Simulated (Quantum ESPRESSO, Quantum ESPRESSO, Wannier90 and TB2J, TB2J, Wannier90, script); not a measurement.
**TB2J couplings of FeO against self-consistent energies**

Aim: exchange couplings of FeO from a Wannier model, and a test of them on the energies of other orders.

Program: Quantum ESPRESSO, Wannier90 and TB2J. Level of theory: PBE with U = 4.5 eV on Fe, plane waves, collinear spins. Results are calculated unless marked as measured.

## 1. Starting point

It takes space group R-3m (No. 166, trigonal). The conventional cell has a = 3.038 Å, b = 3.038 Å, c = 7.559 Å, α = 90.00°, β = 90.00°, γ = 120.00°. Fe has 6 O at 2.16 Å nearest. Nearest to O lie 6 Fe at 2.16 Å. Farther neighbours and most contacts between anions are not listed.

The cell is taken from the Crystallography Open Database. 

## 2. Collinear state

Isotropic couplings come from the two spin channels of a collinear state, so this run has no spin–orbit coupling. It also sets the energy scale for the windows.

Starting order: parallel moments.

Input file scf.in:

```
&control
  calculation = 'scf', prefix = 'w', outdir = './tmp', pseudo_dir = './pseudo'
/
&system
  ibrav = 0, nat = 2, ntyp = 2
  ecutwfc = 77
  occupations = 'smearing', smearing = 'fd', degauss = 0.003675
  nbnd = 17
  nspin = 2
  starting_magnetization(1) = 0.375
/
&electrons
  conv_thr = 1e-09, mixing_beta = 0.4, mixing_mode = 'plain', electron_maxstep = 100
/
CELL_PARAMETERS angstrom
 1.51882090 0.87689166 2.51957728
 -1.51882090 0.87689166 2.51957728
 0.00000000 -1.75378331 2.51957728
ATOMIC_SPECIES
 Fe 1.0 Fe.upf
 O 1.0 O.upf
ATOMIC_POSITIONS crystal
 Fe 0.00000000 0.00000000 0.00000000
 O 0.50000000 0.50000000 0.50000000
K_POINTS automatic
 8 8 8 0 0 0
HUBBARD ortho-atomic
 U Fe-3d 4.5
```

Run with:

```bash
$ OMP_NUM_THREADS=1 mpirun -n 4 pw.x -nk 4 -in scf.in > scf.out
```

Numbers of over 12 decimals in the logs are rounded to 6 here.

Output:

```text
[excerpt: banner, timings and solver notes left out]
Program PWSCF v.7.5 starts
     bravais-lattice index     =            0
     lattice parameter (alat)  =       5.8012  a.u.
     unit-cell volume          =     135.8714 (a.u.)^3
     number of atoms/cell      =            2
     number of atomic types    =            2
     number of electrons       =        22.00
     number of Kohn-Sham states=           17
     kinetic-energy cutoff     =      77.0000  Ry
     charge density cutoff     =     308.0000  Ry
     scf convergence threshold =      1.0E-09
     mixing beta               =       0.4000
     number of iterations used =            8  plain     mixing
     Exchange-correlation= PBE
                           (   1   4   3   4   0   0   0)
     Hubbard projectors: ortho-atomic
     Hubbard parameters of DFT+U (Dudarev formulation) in eV:
     U(Fe-3d) =  4.5000
     Internal variables: lda_plus_u =T, lda_plus_u_kind = 0
     Internal variables: orbital_resolved =F, hub_pot_fix =F, apply_U = F
     celldm(1)=   5.801190  celldm(2)=   0.000000  celldm(3)=   0.000000
     celldm(4)=   0.000000  celldm(5)=   0.000000  celldm(6)=   0.000000
     crystal axes: (cart. coord. in units of alat)
               a(1) = (   0.494753   0.285646   0.820747 )
               a(2) = (  -0.494753   0.285646   0.820747 )
               a(3) = (   0.000000  -0.571291   0.820747 )
     reciprocal axes: (cart. coord. in units 2 pi/alat)
               b(1) = (  1.010606  0.583473  0.406134 )
               b(2) = ( -1.010606  0.583473  0.406134 )
               b(3) = (  0.000000 -1.166947  0.406134 )
     PseudoPot. # 1 for Fe read from file:
     ./pseudo/Fe.upf
     Pseudo is Norm-conserving + core correction, Zval = 16.0
     Generated using ONCVPSP code by D. R. Hamann
     PseudoPot. # 2 for O  read from file:
     ./pseudo/O.upf
     Pseudo is Norm-conserving + core correction, Zval =  6.0
     Generated using ONCVPSP code by D. R. Hamann
     atomic species   valence    mass     pseudopotential
     Fe               16.00     1.00000     Fe( 1.00)
     O                 6.00     1.00000     O ( 1.00)
     Starting magnetic structure
     atomic species   magnetization
     Fe              0.375
     O               0.000
     12 Sym. Ops., with inversion, found
[... cut ...]
       0.000 -0.001  0.000  0.000  0.998
     SPIN  2
     eigenvalues:
       0.104  0.104  0.359  0.359  0.359
     eigenvectors (columns):
      -0.000  0.000 -0.000  0.000  1.000
       0.480  0.674 -0.499  0.257 -0.000
      -0.674  0.480 -0.257 -0.499  0.000
      -0.457  0.326  0.379  0.735 -0.000
       0.326  0.457  0.735 -0.379  0.000
     occupation matrix ns (before diag.):
       0.359 -0.000 -0.000 -0.000  0.000
      -0.000  0.184 -0.000  0.000 -0.118
      -0.000 -0.000  0.184 -0.118  0.000
      -0.000  0.000 -0.118  0.278 -0.000
       0.000 -0.118  0.000 -0.000  0.278
     Number of occupied Hubbard levels =    6.2748
     Number of k-points >= 100: set verbosity='high' to print the bands.
     the Fermi energy is    15.0482 ev
!    total energy              =    -283.57341092 Ry
     estimated scf accuracy    <          8.7E-10 Ry
     smearing contrib. (-TS)   =      -0.00091524 Ry
     internal energy E=F+TS    =    -283.57249568 Ry
     The total energy is F=E-TS. E is the sum of the following terms:
     one-electron contribution =    -125.15080970 Ry
     hartree contribution      =      75.16226361 Ry
     xc contribution           =     -44.04004434 Ry
     ewald contribution        =    -189.69040466 Ry
     Hubbard energy            =       0.14649941 Ry
     total magnetization       =     4.00 Bohr mag/cell
     absolute magnetization    =     4.03 Bohr mag/cell
     convergence has been achieved in  13 iterations
     XML data file, charge density, pseudopotentials, collected wavefunctions
     Called by init_run:
     Called by electrons:
     Called by c_bands:
     Called by *egterg:
     Called by h_psi:
                                        0.00s GPU  (    1225 calls)
     General routines
     Parallel routines
     Hubbard U routines
=------------------------------------------------------------------------------=
   JOB DONE.
=------------------------------------------------------------------------------=
=------------------------------------------------------------------------------=
   JOB DONE.
=------------------------------------------------------------------------------=
```

Elapsed: 12 s, on 4 MPI ranks of Intel Xeon Platinum 8559C (Emerald Rapids), shared host.

Read from the output:

```yaml
fermi_energy: 15.05 eV
magnetization: 4 μB
absolute_magnetization: 4.03 μB
```

Spin moment in the sphere by atom:

| atom | spin moment in the sphere (μB) |
| --- | --- |
| Fe1 | 3.56 |
| O2 | 0.23 |

The run ends ferromagnetic, in the typed pattern.

## 3. Non-self-consistent run

This interface needs every point of a uniform mesh, without symmetry, and many empty states for the outer window.

Input file nscf.in:

```
&control
  calculation = 'nscf', prefix = 'w', outdir = './tmp', pseudo_dir = './pseudo', verbosity = 'low'
/
&system
  ibrav = 0, nat = 2, ntyp = 2
  ecutwfc = 77
  occupations = 'smearing', smearing = 'fd', degauss = 0.003675
  nbnd = 21
  nspin = 2
  starting_magnetization(1) = 0.375
  nosym = .true., noinv = .true.
/
&electrons
  conv_thr = 1e-09, mixing_beta = 0.4, mixing_mode = 'plain', electron_maxstep = 100, diago_full_acc = .true.
/
CELL_PARAMETERS angstrom
 1.51882090 0.87689166 2.51957728
 -1.51882090 0.87689166 2.51957728
 0.00000000 -1.75378331 2.51957728
ATOMIC_SPECIES
 Fe 1.0 Fe.upf
 O 1.0 O.upf
ATOMIC_POSITIONS crystal
 Fe 0.00000000 0.00000000 0.00000000
 O 0.50000000 0.50000000 0.50000000
K_POINTS crystal
216
 0.0000000000 0.0000000000 0.0000000000 0.00462963
 0.0000000000 0.0000000000 0.1666666667 0.00462963
 0.0000000000 0.0000000000 0.3333333333 0.00462963
 ... (the rest of the uniform mesh)
HUBBARD ortho-atomic
 U Fe-3d 4.5
```

Run with:

```bash
$ OMP_NUM_THREADS=1 mpirun -n 4 pw.x -nk 4 -in nscf.in > nscf.out
```

Output:

```text
[excerpt: banner, timings and solver notes left out]
[banner, memory and clock lines left out]
     bravais-lattice index     =            0
     lattice parameter (alat)  =       5.8012  a.u.
     unit-cell volume          =     135.8714 (a.u.)^3
     number of atoms/cell      =            2
     number of atomic types    =            2
     number of electrons       =        22.00
     number of Kohn-Sham states=           21
     kinetic-energy cutoff     =      77.0000  Ry
     charge density cutoff     =     308.0000  Ry
[...]
0.000 -0.118  0.000 -0.000  0.278
     Number of occupied Hubbard levels =    6.2748
     Atomic wfc used for Hubbard projectors are orthogonalized
     Starting wfcs are   14 randomized atomic wfcs +    7 random wfcs
     Band Structure Calculation
     End of band structure calculation
     Number of k-points >= 100: set verbosity='high' to print the bands.
     the Fermi energy is    15.0416 ev
     (compare with:    15.0482 eV, computed in scf)
     XML data file, pseudopotentials, collected wavefunctions
                                        0.00s GPU  (    3587 calls)
     Hubbard U routines
     Hubbard U routines
```

It took 22 s on 4 MPI ranks; 88 s of CPU time.

## 4. The interface to Wannier90, spin up

Overlaps and projections are written for Wannier90; the same call with spin_component = 'down' serves the other channel.

Input file pw2wan.in:

```
&inputpp
  outdir = './tmp', prefix = 'w', seedname = 'w_up'
  write_mmn = .true., write_amn = .true., spin_component = 'up'
/
```

Run with:

```bash
$ OMP_NUM_THREADS=1 mpirun -n 4 pw2wannier90.x -in pw2wan.in > pw2wannier90_up.out
```

Output:

```text
[excerpt: banner, timings and solver notes left out]
[banner, memory and clock lines left out]
     Reading nscf_save data
     ./tmp/w.save/
     IMPORTANT: XC functional enforced from input :
     Exchange-correlation= PBE
                           (   1   4   3   4   0   0   0)
     Any further DFT definition will be discarded
     Please, verify this is what you really want
     Check: negative core charge=   -0.000002
     Reading collected, re-writing distributed wavefunctions
      Spin CASE ( up )
  Wannier mode is: standalone
  -----------------
  *** Reading nnkp
[...]
0.000000    0.000000    0.000000  2  1  1    1.000000
[... cut ...]
  Reading data about k-point neighbours
  All neighbours are found
  Opening pp-files
  *** Compute  A projections
  Number of local k points =      432
     431     432
  AMN calculated
  ---------------
  *** Compute  M
  ---------------
  Number of local k points =      432
     431     432
  MMN calculated
  *** Orbital terms are not computed
  *** SHC terms are not computed
  ----------------
  *** Write bands
  ----------------
  *** Plot info is not printed
  *** Parity info is not printed
  ------------
  *** Stop pp
  ------------
     Internal routines:
     Internal routines:
```

Run time: 7.9 s. Hardware: 4 MPI ranks.

## 5. Wannier90, spin up

Wannier90 first disentangles the subspace, then fixes the gauge.

Input file w_up.win:

```
num_wann = 10
num_bands = 17
exclude_bands = 1-4
dis_win_max = 35.02
dis_froz_max = 18.05
dis_num_iter = 200
dis_conv_tol = 1e-7
dis_mix_ratio = 0.8
num_iter = 100
conv_tol = 1e-6
conv_window = 4
num_print_cycles = 50
guiding_centres = true
write_hr = true
write_xyz = true
begin projections
f=0.000000,0.000000,0.000000:s;d
f=0.500000,0.500000,0.500000:s;p
end projections
begin unit_cell_cart
ang
 1.51882090 0.87689166 2.51957728
 -1.51882090 0.87689166 2.51957728
 0.00000000 -1.75378331 2.51957728
end unit_cell_cart
begin atoms_frac
Fe 0.00000000 0.00000000 0.00000000
O 0.50000000 0.50000000 0.50000000
end atoms_frac
mp_grid = 6 6 6
begin kpoints
 0.0000000000 0.0000000000 0.0000000000
 0.0000000000 0.0000000000 0.1666666667
 0.0000000000 0.0000000000 0.3333333333
 ... (the rest of the uniform mesh)
end kpoints
```

Run with:

```bash
$ OMP_NUM_THREADS=1 mpirun -n 4 wannier90.x w_up > wannier90_up.out
```

Output:

```text
[excerpt: banners, tables of k-points and intermediate centres left out]
                                    SYSTEM
                                    ------
                              Lattice Vectors (Ang)
                    a_1     1.518821   0.876892   2.519577
                    a_2    -1.518821   0.876892   2.519577
                    a_3     0.000000  -1.753783   2.519577
                   Unit Cell Volume:      20.13406  (Ang^3)
                        Reciprocal-Space Vectors (Ang^-1)
                    b_1     2.068442   1.194215   0.831249
[...]
 All done: wannier90 exiting
```

Numbers from this step:

| Property | Result |
| --- | --- |
| gauge-invariant spread | 6.157 Å² |
| diagonal spread | 0 Å² |
| off-diagonal spread | 1.019 Å² |
| total spread | 7.176 Å² |

Interpolated by postw90 (geninterp) along a path through the zone, the model misses the run's bands near the Fermi energy by 35 meV r.m.s. (81 meV at most).

## 6. Wannier90, spin down

w_dn.win is the same file as w_up.win; the overlaps are those of the other spin channel.

Run with:

```bash
$ OMP_NUM_THREADS=1 mpirun -n 4 wannier90.x w_dn > wannier90_dn.out
```

Output:

```text
[excerpt: banners, tables of k-points and intermediate centres left out]
                                    SYSTEM
                                    ------
                              Lattice Vectors (Ang)
                    a_1     1.518821   0.876892   2.519577
                    a_2    -1.518821   0.876892   2.519577
                    a_3     0.000000  -1.753783   2.519577
                   Unit Cell Volume:      20.13406  (Ang^3)
                        Reciprocal-Space Vectors (Ang^-1)
                    b_1     2.068442   1.194215   0.831249
[...]
 All done: wannier90 exiting
```

Hardware: 4 MPI ranks.

Numbers from this step:

| Item | Value |
| --- | --- |
| gauge-invariant spread | 6.808 Å² |
| diagonal spread | 8.70e-8 Å² |
| off-diagonal spread | 1.148 Å² |
| total spread | 7.956 Å² |

Interpolated by postw90 (geninterp) along a path through the zone, the model misses the run's bands near the Fermi energy by 7.8 meV r.m.s. (44 meV at most).

## 7. Couplings by TB2J, mesh 9×9×9

TB2J builds Green's functions from the two spin models and rotates the on-site exchange splitting of each magnetic atom.

Run with:

```bash
$ OMP_NUM_THREADS=1 wann2J.py --posfile POSCAR --efermi 15.0482 --kmesh 9 9 9 --elements Fe --prefix_up w_up --prefix_down w_dn --emin -22.2 --nz 60 --rcut 8 --np 1 --output_path TB2J_results > tb2j.out
```

Output:

```text
TB2J version 0.9.22
Copyright (C) 2018-2026  TB2J group.
This software is distributed with the 2-Clause BSD License, without any warranty. For more details, see the LICENSE file delivered with this software.
Reading atomic structure from file ./POSCAR.
Reading Wannier90 hamiltonian: spin up.
Reading Wannier90 hamiltonian: spin down.
Starting to calculate exchange.
Using CPU for calculation.
starting to prepare eigenvalues and eigenvectors for 729 k-points...
Finished preparing eigenvalues and eigenvectors.
starting to prepare eigenvalues and eigenvectors for 729 k-points...
Finished preparing eigenvalues and eigenvectors.
A gap is found at -21.463799, set emin to it.
Green's function Calculation started.
All calculation finished. The results are in TB2J_results directory.
```

The first shells (meV; mean, least and largest); the sums below use all pairs:

| pair | distance (Å) | pairs | mean | least | largest |
| --- | --- | --- | --- | --- | --- |
| Fe-Fe | 3.038 | 6 | 6.03 | 6.03 | 6.03 |
| Fe-Fe | 3.070 | 6 | 5.38 | 5.38 | 5.38 |
| Fe-Fe | 4.319 | 6 | -4.31 | -4.39 | -4.16 |
| Fe-Fe | 5.261 | 6 | -0.0224 | -0.0228 | -0.0215 |
| Fe-Fe | 5.280 | 12 | -0.00697 | -0.0078 | -0.0064 |
| Fe-Fe | 5.336 | 6 | -0.0132 | -0.0132 | -0.0131 |
| Fe-Fe | 6.075 | 6 | -0.150 | -0.153 | -0.148 |
| Fe-Fe | 6.140 | 6 | -0.162 | -0.164 | -0.161 |

(Continued in part 2 of 2.)

[Logs and program files are shortened in this print: banners, set-up blocks, solver, clock and traceback lines can be left out without a mark of their own.]

[Logs are printed without paths, hosts, clocks, repeated set-up lines and the standing remarks that a program may print on its own settings, such as how far it seeks lower states.]

[Hosts, paths, dates, database ids (printed as entryN), source tags and the programs' standing remarks are cut or masked in the printed files.]

[Where a cell is said to come from a database of computed structures, the database is the Materials Project.]

[Lattice constants of own cells that a recipe calls measured were typed without a cited source.]
